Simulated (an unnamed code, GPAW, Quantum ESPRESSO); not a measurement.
# Angle-resolved view of the (001) face of hcp Zn (4-atom slab), part 7 of 7

Aim: the bands that angle-resolved photoemission would see on the (001) face of hcp Zn (4-atom slab), and the vacuum level.

unnamed code, Quantum ESPRESSO 7.5 and GPAW 26.7.0; DFT, PBE, plane-wave PAW, default files, scalar-relativistic (the session's first sound run).

So far, work function, upper face (eV): step 3 (relaxing the atoms, PBE) 3.85; step 4 (bands by layer, PBE) 4.14; step 6 (Quantum ESPRESSO: planar potential) 4.14; step 9 (GPAW, plane waves, PBE, GPAW) 4.14.

### Step 10. GPAW with atomic orbitals

This step: DFT, PBE, PAW datasets of GPAW, numerical atomic orbitals (LCAO), scalar-relativistic (GPAW 26.7.0).

An atomic-orbital basis pays off in large cells; this run shows what it costs in accuracy.

Input file run.py:

```python
import json
import numpy as np
from ase import Atoms
from ase.parallel import paropen
from gpaw import GPAW, PW, FermiDirac, Mixer, MixerDif, setup_paths

atoms = Atoms(['Zn', 'Zn', 'Zn', 'Zn'],
              cell=[[2.67, 0.0, 0.0], [-1.335, 2.312288, 0.0], [0.0, 0.0, 23.449]],
              scaled_positions=[[0.333333, 0.666667, 0.658834], [0.666667, 0.333333, 0.552945], [0.333333, 0.666667, 0.447055], [0.666667, 0.333333, 0.341166]],
              pbc=(True, True, True))
params = dict(mode='lcao',
              xc='PBE',
              kpts={'size': (18, 18, 1), 'gamma': True},
              occupations=FermiDirac(0.05),
              nbands=-8,
              maxiter=200,
              txt='gs.txt',
              basis='dzp',
              h=0.2,
              mixer=Mixer(0.05, 8, 80))
atoms.calc = calc = GPAW(**params)
atoms.get_potential_energy()
ef = calc.get_fermi_level()
nk, ns = len(calc.get_ibz_k_points()), calc.get_number_of_spins()
out = dict(free=atoms.get_potential_energy(force_consistent=True), ef=ef, nel=calc.get_number_of_electrons(), cell=atoms.cell[:], frac=atoms.get_scaled_positions(wrap=False),
           eig=[[calc.get_eigenvalues(k, s) for k in range(nk)] for s in range(ns)], forces=atoms.get_forces(apply_constraint=False))
out['v'] = calc.get_electrostatic_potential().mean(axis=(0, 1))
out['site_potential'] = calc.get_atomic_electrostatic_potentials()
dos = calc.dos(shift_fermi_level=False)
e = ef + np.arange(-30, 12, 0.05)
out['e'], out['dos'] = e - ef, dos.raw_dos(e, width=0.15)
kpts = [[0.333333, 0.333333, 0.0], [0.316667, 0.316667, 0.0], [0.3, 0.3, 0.0], [0.283333, 0.283333, 0.0], ..., [0.35, 0.3, 0.0]]  # list cut here
bands = calc.fixed_density(kpts=kpts, symmetry='off', txt='bands.txt')
out['band_e'] = [[bands.get_eigenvalues(k, s) for k in range(len(kpts))] for s in range(ns)]
bands.write('bands.gpw', mode='all')
with paropen('out.json', 'w') as f:
    json.dump(out, f, default=lambda a: a.tolist())
```

Launch:

```console
OMP_NUM_THREADS=1 mpirun -n 8 gpaw python run.py > run.log
```

Numbers of over 12 decimals in the logs are rounded to 6 here.

What it wrote:

```text
__  _  _
 | _ |_)|_||  |
 |__||  | ||/\| - 26.7.0

units:  Angstrom and eV
cores:  8
OpenMP: True

Versions:

Paths:

Git-hashes:

OMP_NUM_THREADS: 1

Environment variables:
  GPAW_CPUPY:          False
  GPAW_DEBUG:          False
  GPAW_MPI_BACKEND:    cgpaw
  GPAW_MPI_OPTIONS:    None
  GPAW_NO_C_EXTENSION: False
  GPAW_NO_GPU_MPI:     False
  GPAW_TRACE:          False
  GPAW_USE_GPUS:       False

Input parameters:
  mode=LCAO(),
  basis={'default': 'dzp'},
  h=0.2,
  kpts=MonkhorstPack(size=(18, 18, 1), gamma=True),
  maxiter=200,
  mixer=Pulay(name='pulay', nmaxold=8, beta=0.05, weight=80, sigma=0.015, g_ss=None),
  nbands=-8,
  occupations=Occupations(name='fermi-dirac', width=0.05, fixmagmom=False),
  xc=XC(name='PBE')

        Zn

          Zn

        Zn

          Zn

Atoms  # Å, Bohr magnetons
|   | symbol |         x |        y |         z |    initial magnetic moments |
|---|--------|-----------|----------|-----------|-----------------------------|
| 0 |     Zn | -0.000001 | 1.541526 | 15.448998 | ( 0.0000,  0.0000,  0.0000) |
| 1 |     Zn |  1.335001 | 0.770762 | 12.966007 | ( 0.0000,  0.0000,  0.0000) |
| 2 |     Zn | -0.000001 | 1.541526 | 10.482993 | ( 0.0000,  0.0000,  0.0000) |
| 3 |     Zn |  1.335001 | 0.770762 |  8.000002 | ( 0.0000,  0.0000,  0.0000) |

Unit cell  # Å
| periodic |         x |        y |         z |   lengths |     angles |
|----------|-----------|----------|-----------|-----------|------------|
|      yes |  2.670000 | 0.000000 |  0.000000 |  2.670000 |  90.000000 |
|      yes | -1.335000 | 2.312288 |  0.000000 |  2.670000 |  90.000000 |
|      yes |  0.000000 | 0.000000 | 23.449000 | 23.449000 | 119.999998 |

Number of symmetries: 2
Symmetry operations  # r_c * U_cc + t_c -> r_c
|   | kind |            matrix            |
|---|------|------------------------------|
| 0 |  E   |  1, 0, 0,  0, 1, 0,  0, 0, 1 |
| 1 |  i   | -1, 0, 0,  0,-1, 0,  0, 0,-1 |

BZ-sampling:
  Number of BZ points: 324
  Number of IBZ points: 164

  Monkhorst-Pack size: [18, 18, 1]
  Monkhorst-Pack shift: [0.027778, 0.027778, 0.0]

K-points  # in reciprocal-cell coordinates
|     |                                coordinates |     weight |
|-----|--------------------------------------------|------------|
|   0 | ( -0.00000000,  -0.00000000,   0.00000000) | 0.00308642 |
|   1 | ( -0.00000000,   0.05555556,   0.00000000) | 0.00617284 |
|   2 | ( -0.00000000,   0.11111111,   0.00000000) | 0.00617284 |
|   3 | ( -0.00000000,   0.16666667,   0.00000000) | 0.00617284 |
|   4 | ( -0.00000000,   0.22222222,   0.00000000) | 0.00617284 |
|   5 | ( -0.00000000,   0.27777778,   0.00000000) | 0.00617284 |
|   6 | ( -0.00000000,   0.33333333,   0.00000000) | 0.00617284 |
|   7 | ( -0.00000000,   0.38888889,   0.00000000) | 0.00617284 |
|   8 | ( -0.00000000,   0.44444444,   0.00000000) | 0.00617284 |
|   9 | ( -0.00000000,   0.50000000,   0.00000000) | 0.00308642 |
| ... |                                            |            |
[...]
basis functions: 84
Spin-components: 1 (collinear spins)
Bands:           32
Projectors:      24
Spin-degeneracy: 2
Datatype:        <class 'complex'>

  Storage: CPU
  Wave functions: 7_053_312 bytes (881_664 per core)

Parallelization:
  kpt:    8
  domain: 1
  band:   1

Density:
  Valence electrons: 48.0
  Components: 1
  Grid points: [ 12  12 116]
  Charge: 0.0  # |e|

Potential:
  Grid points: [ 12  12 116]

species:
  Zn:
    name:    Zinc
    Z:       30.0
    valence: 12
    core:    18
    charge:  0.0  # [|e|]
    file:    Zn.PBE.gz
    compensation charges:
      type: gauss
      rc: 0.37  # [Å]
      lmax: 2
    cutoffs:
      filter: 2.14  # [Å]
      core: 2.28  # [Å]
    projectors
    | kind |    occ | energy [eV] | rcut [Å] |
    |------|--------|-------------|----------|
    |   4s |  2.000 |      -5.977 |    1.286 |
    |   4p |  0.000 |      -1.117 |    1.270 |
    |   3d | 10.000 |     -10.142 |    1.180 |
    |    s |        |      21.234 |    1.286 |
    |    p |        |      26.095 |    1.270 |
    |    d |        |      17.070 |    1.180 |

    LCAO basis set for Zn:
      Name: dzp
      File: Zn.dzp.basis.gz
      Number of radial functions: 7
      Number of spherical harmonics: 21
        l=0, rc=8.1562 Bohr: 4s-sz confined orbital
        l=1, rc=12.4062 Bohr: 4p-sz confined orbital
        l=2, rc=4.3594 Bohr: 3d-sz confined orbital
        l=0, rc=4.7188 Bohr: 4s-dz split-valence wave
        l=1, rc=7.4844 Bohr: 4p-dz split-valence wave
        l=2, rc=2.8125 Bohr: 3d-dz split-valence wave
        l=1, rc=8.1562 Bohr: p-type Gaussian polarization
      Number of RI-basis functions 0

Reference energy: -195445.306612  # eV

eigensolver:
  <gpaw.new.lcao.eigensolver.LCAOEigensolver object at 0x57c962340e90>
density mixing:
  Pulay-Mixer
  Linear mixing parameters: 0.05
  Old densities: 8
  Fourier metric: weight=80, sigma=0.015

occupation numbers:
  Fermi-Dirac:
    width: 0.0500  # eV

FastPoissonSolver using
    Stencil: 8*3+1=25 point O(h^6) finite-difference Laplacian
    FFT axes: [np.int64(0), np.int64(1), np.int64(2)]
    FST axes: []

xc functional:
  name: PBE with 2 nearest neighbor stencil
interpolation: tri-quintic # 5. degree polynomial

[...]
Number of symmetries: 2
Symmetry operations  # r_c * U_cc + t_c -> r_c
|   | kind |            matrix            |
|---|------|------------------------------|
| 0 |  E   |  1, 0, 0,  0, 1, 0,  0, 0, 1 |
| 1 |  i   | -1, 0, 0,  0,-1, 0,  0, 0,-1 |

BZ-sampling:
  Number of BZ points: 324
  Number of IBZ points: 164

  Monkhorst-Pack size: [18, 18, 1]
  Monkhorst-Pack shift: [0.027778, 0.027778, 0.0]

K-points  # in reciprocal-cell coordinates
|     |                                coordinates |     weight |
|-----|--------------------------------------------|------------|
[...]
|   6 | ( -0.00000000,   0.33333333,   0.00000000) | 0.00617284 |
|   7 | ( -0.00000000,   0.38888889,   0.00000000) | 0.00617284 |
|   8 | ( -0.00000000,   0.44444444,   0.00000000) | 0.00617284 |
|   9 | ( -0.00000000,   0.50000000,   0.00000000) | 0.00308642 |
| ... |                                            |            |
| 163 | (  0.50000000,   0.50000000,   0.00000000) | 0.00308642 |

basis functions: 84
Spin-components: 1 (collinear spins)
Bands:           32
Projectors:      24
Spin-degeneracy: 2
Datatype:        <class 'complex'>

  Storage: CPU
  Wave functions: 7_053_312 bytes (881_664 per core)

Parallelization:
  kpt:    8
  domain: 1
  band:   1

Density:
  Valence electrons: 48.0
  Components: 1
  Grid points: [ 12  12 116]
  Charge: 0.0  # |e|

Potential:
  Grid points: [ 12  12 116]

species:
  Zn:
    name:    Zinc
    Z:       30.0
    valence: 12
    core:    18
    charge:  0.0  # [|e|]
    file:    Zn.PBE.gz
    compensation charges:
      type: gauss
      rc: 0.37  # [Å]
      lmax: 2
    cutoffs:
      filter: 2.14  # [Å]
      core: 2.28  # [Å]
    projectors
    | kind |    occ | energy [eV] | rcut [Å] |
    |------|--------|-------------|----------|
    |   4s |  2.000 |      -5.977 |    1.286 |
    |   4p |  0.000 |      -1.117 |    1.270 |
    |   3d | 10.000 |     -10.142 |    1.180 |
    |    s |        |      21.234 |    1.286 |
    |    p |        |      26.095 |    1.270 |
    |    d |        |      17.070 |    1.180 |

    LCAO basis set for Zn:
      Name: dzp
      File: Zn.dzp.basis.gz
      Number of radial functions: 7
      Number of spherical harmonics: 21
        l=0, rc=8.1562 Bohr: 4s-sz confined orbital
        l=1, rc=12.4062 Bohr: 4p-sz confined orbital
        l=2, rc=4.3594 Bohr: 3d-sz confined orbital
        l=0, rc=4.7188 Bohr: 4s-dz split-valence wave
        l=1, rc=7.4844 Bohr: 4p-dz split-valence wave
        l=2, rc=2.8125 Bohr: 3d-dz split-valence wave
        l=1, rc=8.1562 Bohr: p-type Gaussian polarization
      Number of RI-basis functions 0

Reference energy: -195445.306612  # eV

eigensolver:
  <gpaw.new.lcao.eigensolver.LCAOEigensolver object at 0x57c96213f350>
density mixing:
  Pulay-Mixer
  Linear mixing parameters: 0.05
  Old densities: 8
  Fourier metric: weight=80, sigma=0.015

occupation numbers:
  Fermi-Dirac:
    width: 0.0500  # eV

FastPoissonSolver using
    Stencil: 8*3+1=25 point O(h^6) finite-difference Laplacian
    FFT axes: [np.int64(0), np.int64(1), np.int64(2)]
    FST axes: []

xc functional:
  name: PBE with 2 nearest neighbor stencil
interpolation: tri-quintic # 5. degree polynomial

convergence criteria:
- Maximum [total energy] change in last 3 cyles: 0.0005 eV / valence electron
- Maximum integral of absolute [dens]ity change: 0.0001 electrons / valence electron
- Maximum integral of absolute [eigenst]ate change: 4e-08 eV^2 / valence electron
maximum number of iterations: 200

SCF iterations
|iter     |      energy | eigst |  dens |
|---------|-------------|-------|-------|
|iter:   1|   -4.006071 |      c|       |
|iter:   2|   -3.821391 |      c| -1.29 |
|iter:   3|   -3.413523 |      c| -1.34 |
|iter:   4|   -3.406441 |      c| -1.61 |
|iter:   5|   -3.403554c|      c| -1.80 |
|iter:   6|   -3.424923c|      c| -1.86 |
|iter:   7|   -3.439403 |      c| -2.63 |
|iter:   8|   -3.426865c|      c| -2.33 |
|iter:   9|   -3.425035c|      c| -2.70 |
|iter:  10|   -3.424239c|      c| -2.95 |
|iter:  11|   -3.424209c|      c| -3.67 |
|iter:  12|   -3.424209c|      c| -4.77c|

Converged in 12 steps
Energy contributions relative to reference atoms: (reference = -195445.306612)

Energy contributions:
  Kinetic:         -26.053371
  Coulomb:          30.998247
  Zero:              0.095149
  External:          0.000000
  Xc:               -8.460644
  Entropy:          -0.007178
  Spinorbit:         0.000000
  ----------------------------
  Free energy:      -3.427798
  Extrapolated:     -3.424209

dipole moment: (0.000000, 0.000000, 0.000000)  # |e|*Ang

Fermi level: 0.331
Eigenvalues  # (at kpt = [-0.000, -0.000, 0.000])
| band index |      eig [eV] | occ [0-2] |
|------------|---------------|-----------|
|          0 |        -9.581 |     2.000 |
|        ... |               |           |
|         17 |        -6.707 |     2.000 |
|         18 |        -6.515 |     2.000 |
|         19 |        -6.515 |     2.000 |
|         20 |        -6.511 |     2.000 |
|         21 |        -6.511 |     2.000 |
|         22 |        -6.218 |     2.000 |
|         23 |        -4.174 |     2.000 |
|         24 |        -1.958 |     2.000 |
|         25 |         1.049 |     0.000 |
|         26 |         3.672 |     0.000 |
|         27 |         5.326 |     0.000 |
|         28 |         7.032 |     0.000 |
|         29 |        10.100 |     0.000 |
|         30 |        15.848 |     0.000 |
|         31 |        17.842 |     0.000 |

No gap
No difference between direct/indirect transitions

Forces  # eV/Ang
|        x |        y |        z |
|----------|----------|----------|
|  0.00006 | -0.00004 | -0.05732 |  # Zn   0
| -0.00011 |  0.00006 | -0.09909 |  # Zn   1
|  0.00011 | -0.00006 |  0.09909 |  # Zn   2
| -0.00006 |  0.00004 |  0.05732 |  # Zn   3

  Init:     1.234  # ╸

Max RSS: 294.383  # MiB
```

Hardware: 8 MPI ranks of Arm Neoverse V2, shared host.

Numbers from this step:

```yaml
free_energy: -3.428 eV
fermi_energy: 0.3308 eV
work_function_upper_face: 4.187 eV
work_function_lower_face: 4.187 eV
dos_at_the_fermi_level: 0.863 states/eV/cell
```

A(k,E), total over k along the path and E. Zero: Fermi level.

Ten even steps from '0' (0.0 eV⁻¹) to '9' (20.6 eV⁻¹), each cell a mean:
```
210000000000000000000000001101
110000000000000000000010110001
200000000000000000000001000011
000000000000000000000000000001
000000000000000000000000000110
000000000000000000000000001000
000000000000000000000001110100
000000000000000000000000111000
000000000000000000000000000000
000000000000000000000000100000
000000000000000000000000000000
000000000000000000000000000000
000000000000000000000000000000
000000000000000000000000000000
000000000000000000000000000000
000000000000000000000000000000
000000000000000000000000000000
000000000000000000000000000000
000000000010001000100000000000
122222232234443223333455543211
888766788877778889988766677788
888778777887777876543333335788
```
Columns: k along the path (Å⁻¹) from 0 to 3.71; rows upwards: E (eV) from -7.7 to 1.61.

Peaks of A(k,E) at the labelled points: for each region the eleven nearest the zero at most, each over 6 % of that point's highest, and the highest may be left out; weight and spread sum the levels within three half widths or 0.3 eV, so near peaks share levels. Peaks of the spectral function, the first 40 of 77 rows:

```csv
point,weight on,E (eV),A (1/eV),weight near the peak,rms spread of levels (eV)
K,total,-7.64,28.38,10,0.132
K,total,-7.42,19.53,12,0.171
K,total,-7.24,30.4,11,0.146
K,total,-6.98,18.85,10,0.14
K,total,-6.92,17.73,6,0.098
K,total,0.44,13.14,3,0.089
K,total,0.64,7.119,3,0.089
K,total,1.34,12.87,3,0.122
K,total,1.6,6.74,3,0.122
K,top,-7.64,5.354,1.911,0.128
K,top,-7.42,6.127,3.929,0.155
K,top,-7.24,13.95,4.023,0.128
K,top,-6.98,5.724,4.098,0.143
K,top,-6.92,6.804,2.114,0.105
K,top,0.44,2.269,0.526,0.09
K,top,0.64,1.313,0.526,0.09
K,top,1.34,5.086,1.183,0.122
K,top,1.6,2.622,1.183,0.122
K,middle,-7.64,17.67,6.178,0.132
K,middle,-7.38,7.65,4.469,0.171
K,middle,-7,7.434,1.804,0.082
K,middle,0.44,8.598,1.949,0.089
K,middle,0.64,4.493,1.949,0.089
K,middle,1.34,2.694,0.633,0.123
K,middle,1.6,1.497,0.633,0.123
Γ,total,-7.54,27.56,10,0.137
Γ,total,-7.32,28.29,13,0.19
Γ,total,-7.14,18.3,12,0.193
Γ,total,-7.04,18.32,12,0.193
Γ,total,-6.84,27.03,9,0.176
Γ,total,-6.56,7.293,5,0.118
Γ,total,-4.5,6.346,1,0
Γ,total,-2.28,6.205,1,0
Γ,total,0.72,6.364,1,0
Γ,top,-7.48,4.207,2.711,0.124
Γ,top,-7.32,12.69,3.022,0.124
Γ,top,-7.14,3.387,4.387,0.22
Γ,top,-7.04,3.325,4.387,0.22
Γ,top,-6.84,12.45,2.77,0.147
Γ,top,-6.56,2.412,2.232,0.103
```

The planar mean, electrostatic potential oscillates, so the rows of the table below give means over windows of 1 Å about each position, cut where the curve ends. Its maxima inside the range that stand out by 2 % of the span (Å: eV): 9.2: 0.793, 11.7: 0.831, 14.3: 0.793. Its minima: 8.0: -16.8, 10.5: -17.0, 12.9: -17.0, 15.5: -16.8.

From the Fermi level. Planar mean, electrostatic potential against z; means over each step:

z (Å), planar mean, electrostatic potential (eV) and a bar from the least value:
```
        0        4.2 ##############################
        1        4.2 ##############################
        2        4.2 ##############################
        3        4.2 ##############################
        4        4.2 ##############################
        5        4.2 ##############################
        6        3.8 #############################
        7       -0.2 ######################
        8      -13.1 
        9       -1.3 #####################
       10       -8.4 ########
       11       -7.9 #########
       12       -1.6 ####################
       13      -13.2 
       14       -1.0 #####################
       15       -8.9 #######
       16       -6.9 ###########
       17        3.1 ############################
       18        4.1 ##############################
       19        4.2 ##############################
       20        4.2 ##############################
       21        4.2 ##############################
       22        4.2 ##############################
       23        4.2 ##############################
```

DOS against E, zero at the Fermi level; read off at these points:

E (eV), DOS (states/eV/cell) and a bar:
```
    -10.5        0.0 
    -10.0        0.1 
     -9.5        0.2 
     -9.0        0.4 
     -8.5        1.1 #
     -8.0       15.2 ############
     -7.5       26.9 ######################
     -7.0       37.2 ##############################
     -6.5        2.8 ##
     -6.0        0.7 #
     -5.5        0.8 #
     -5.0        1.1 #
     -4.5        0.9 #
     -4.0        1.0 #
     -3.5        1.2 #
     -3.0        0.7 #
     -2.5        1.5 #
     -2.0        1.0 #
     -1.5        1.6 #
     -1.0        1.4 #
     -0.5        1.0 #
      0.0        0.9 #
      0.5        0.9 #
      1.0        1.5 #
      1.5        1.5 #
      2.0        2.0 ##
      2.5        1.5 #
      3.0        1.8 #
      3.5        1.8 #
      4.0        1.8 #
```

Levels are drawn here with a half width of 0.05 eV, so heights of A(k,E) don't compare between steps with other widths.

### Step 11. Cross-check between programs

Each program ran the same cell and functional with its own potentials and basis. Levels are from each run's zero of energy. The LCAO run uses a double-zeta polarised basis, which isn't converged: its levels can miss those of plane waves by tenths of an eV or more, filled ones included.

```csv
quantity,unnamed code,QE,GPAW,GPAW LCAO
"work function, upper face (eV)",4.14,4.14,4.14,4.19
level at K (eV),0.43,0.43,0.43,0.44
level at K (eV),0.64,0.65,0.64,0.63
level at K (eV),1.32,1.32,1.32,1.33
level at K (eV),1.60,1.61,1.60,1.59
level at Γ (eV),-6.53,-6.53,-6.52,-6.55
level at Γ (eV),-4.50,-4.50,-4.49,-4.50
level at Γ (eV),-2.29,-2.30,-2.29,-2.29
level at Γ (eV),0.69,0.69,0.69,0.72
level at M (eV),-1.46,-1.46,-1.46,-1.47
level at M (eV),-1.24,-1.25,-1.24,-1.25
level at M (eV),0.69,0.69,0.69,0.69
level at M (eV),0.91,0.92,0.92,0.93
```

### Step 12. Outcome

| Property | Result |
| --- | --- |
| work function | 4.14 eV |
| Zn 3d centre of the filled part above −10 eV, from the plotted curve, layer 1 | -7.15 eV |
| Zn 3d centre of the filled part above −10 eV, from the plotted curve, layer 3 | -7.37 eV |

The Fermi level of the (001) face of hcp Zn (4-atom slab) lies 4.14 eV below the vacuum. At 21.2 eV the valence spectrum has its highest listed peak within 10.8 eV at 7.1 eV (Zn 3d). At 1486.7 eV the valence spectrum has its highest listed peak within 11.4 eV at 7.1 eV (Zn 3d). The shell named is the one with most of the intensity, cross sections included, not always the one with most states there. In the main run, from 1486.7 eV towards hard X-rays the Zn 4s share grows by 52 points, as its cross section falls more slowly with photon energy than those of the shells it gains on. The plane-wave programs agree on the work function, upper face to 0.01 eV. Over the 12 levels in this table, those of QE differ from the unnamed code's by 0.001 eV on average and 0.004 eV at most, matching each to the nearest level within 0.3 eV. Over the 12 levels in this table, those of GPAW differ from the unnamed code's by 0.004 eV on average and 0.010 eV at most, matching each to the nearest level within 0.3 eV. Over the 12 levels in this table, those of GPAW LCAO differ from the unnamed code's by 0.012 eV on average and 0.025 eV at most, matching each to the nearest level within 0.3 eV. Semilocal functionals put filled localised shells such as Zn 3d too near the top of the filled states. Small or evenly spaced maxima in the DOS and spectra can be ripples of the k-mesh or the slab's few quantum-well levels. The slab's own atoms span 7.4 Å, so bulk bands appear as a few quantum-well levels, and states of the two faces can mix.

[Logs are printed without paths, hosts, clocks, repeated set-up lines and the standing remarks that a program may print on its own settings, such as how far it seeks lower states.]

[Hosts, paths, dates, database ids (printed as entryN), source tags and the programs' standing remarks are cut or masked in the printed files.]

[Maps of the electrostatic potential energy from the unnamed code leave out the sawtooth potential of an applied field or a dipole correction, so their vacuum need not be flat; work functions include it.]
